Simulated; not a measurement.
# TePb (Fm-3m): spin-orbit coupling beyond the local functionals

Wanted: gaps of TePb (Fm-3m) with and without spin-orbit coupling, with cost.

Calculated with an electronic-structure code; density functionals with and without spin-orbit coupling, plane waves, PAW.

**Experimental background.**

- Gap 0.19 eV: direct gap at L; earlier experiment (Expt. column of Table 1); 4 K; bulk crystal (literature value) (quoted in “Electronic band structure of epitaxial PbTe (111) thin films observed by angle-resolved photoemission spectroscopy”, 2017, arxiv:1704.07516).

- Gap 0.37 eV: thermally activated gap from Seebeck maximum; Seebeck coefficient maximum; bulk crystal (Bridgman-grown p-type crystal, maximum near 450-500 K) (“Site-Specific Contributions to the Band Inversion in a Topological Crystalline Insulator”, 2015, arxiv:1506.06328).

- Gap 0.32 eV: direct gap at L; earlier experiment (Expt. column of Table 1); 300 K; bulk crystal (literature value) (quoted in “Electronic band structure of epitaxial PbTe (111) thin films observed by angle-resolved photoemission spectroscopy”, 2017, arxiv:1704.07516).

This is a report of a sequence of runs, with most program output left out.

### 1. The starting structure

The structure is cubic, space group Fm-3m (No. 225). Conventional cell: a = 6.462 Å, b = 6.462 Å, c = 6.462 Å, α = 90.00°, β = 90.00°, γ = 90.00°. Nearest to Te lie 6 Pb at 3.23 Å. Pb has 6 Te at 3.23 Å nearest. Farther neighbours and most contacts between anions are not listed.

The cell and positions come from the Crystallography Open Database and are kept as given unless a step says otherwise. Spin-orbit coupling is left out unless a step names it. The default PAW set here is soft_2. Its files were made with PBE.

### 2. HSE06, 4×4×4 mesh

This step: DFT, HSE06, plane waves, PAW.

The input, input.yaml:

```yaml
crystal:
  lattice:
    - [0.0, 3.231, 3.231]
    - [3.231, 0.0, 3.231]
    - [3.231, 3.231, 0.0]
  atoms:
    - { symbol: Te, position: [0.5, 0.5, 0.5] }
    - { symbol: Pb, position: [0.0, 0.0, 0.0] }
kpoints:
  mp_grid: { grid: [4, 4, 4] }
  band_path:
    path:
      - [0.0, 0.0, 0.0]
      - [0.5, 0.0, 0.5]
      - [0.625, 0.25, 0.625]
      - [0.375, 0.375, 0.75]
      - [0.5, 0.5, 0.5]
      - [0.5, 0.25, 0.75]
    npoints: 1
hamiltonian:
  xc: hse06
scf:
  occupations: { method: fixed }
  n_extra_bands: 4
output:
  eigenvalues: true
```

Run with:

```bash
dft run input.yaml --threads 3 --pin off --max-ram 92160MiB --backend cuda --events-out ev --progress --plain --runs-dir out --devices 1 --max-vram 13GiB
```

Wall time 11 s (1 × NVIDIA H100 80GB HBM3 (shared by 6 runs) with 3 threads of AMD EPYC 7R13 (Zen 3), shared host); peak memory 1.1 GiB.

This step gave:

| Item | Value |
| --- | --- |
| gap | 1.118 eV |
| valence top at | L |
| conduction bottom at | L |
| least direct gap | 1.118 eV |
| exact-exchange fraction | 0.25 |

The gap is direct, at (0.500, 0.500, 0.500).

### 3. HSE06+SOC, 4×4×4 mesh

The many-body steps leave out spin-orbit coupling, so its effect is taken from a two-component run, with twice the bands.

This step: DFT, HSE06 with spin-orbit coupling, plane waves, PAW.

input.yaml: that of step 2 with these lines changed.

```diff
@@ -22,5 +22,12 @@
 scf:
-  occupations: { method: fixed }
-  n_extra_bands: 4
+  occupations: { method: fermi_dirac, width: 0.02 }
+  n_extra_bands: 8
+magnetization:
+  noncollinear: true
+  spin_orbit: true
 output:
   eigenvalues: true
+  write_density: true
+  write_potential: true
+  elf: true
+  volumetric_format: npy
```

Run time: 30 s. Hardware: 1 × NVIDIA H100 80GB HBM3 (shared by 6 runs) with 3 threads; peak memory 1.4 GiB; 61 s of CPU time.

This step gave:

| Property | Result |
| --- | --- |
| gap | 0.1748 eV |
| valence top at | L |
| conduction bottom at | L |
| least direct gap | 0.1748 eV |
| exact-exchange fraction | 0.25 |

The gap by band count is 0.17 eV. The coupling has all but closed it or inverted the bands, so the difference from HSE06 may be no measure of the shift.

### 4. Together

Times are wall times on 1 × NVIDIA H100 80GB HBM3 (shared by 6 runs) with 3 threads of AMD EPYC 7R13 (Zen 3), shared host, good to a factor of about two.

| level | gap (eV) | with coupling (eV) | change (eV) | time | with coupling |
| --- | --- | --- | --- | --- | --- |
| HSE06 | 1.12 | 0.17 | −0.94 | 11 s | 30 s |

### 5. Outcome

| Quantity | Value |
| --- | --- |
| HSE06 | 1.12 eV |
| HSE06+SOC | 0.17 eV |

What this shows: Spin-orbit coupling changes the gap by −0.94 eV and the least direct gap by −0.94 eV. With so narrow a gap beside heavy atoms the bands may invert, and the change is then no simple shift. Against experiment, by HSE06+SOC: the direct gap of 0.17 eV lies −0.02 eV from the measured 0.19 eV (direct, 4 K, quoted 2017); the gap of 0.17 eV lies −0.20 eV from the measured 0.37 eV (transport, 2015); the direct gap of 0.17 eV lies −0.15 eV from the measured 0.32 eV (direct, 300 K, quoted 2017). An exciton line or allowed optical edge lies below the quasiparticle gap by the binding energy; a forbidden edge can push the onset above it. The lattice is static and excitons are left out.

[Paths, hosts, dates, memory and timing lines, banners, echoed tables and standing remarks are left out of the program output.]

[Logs are printed without paths, hosts, clocks, repeated set-up lines and the standing remarks that a program may print on its own settings, such as how far it seeks lower states.]

[Runs of the session that timed out or met a known fault of the program may be left out.]

[Cells called generated may have been cut or substituted from an entry of the Crystallography Open Database or the Materials Project.]

[Hosts, paths, dates, database ids (printed as entryN), source tags and the programs' standing remarks are cut or masked in the printed files.]
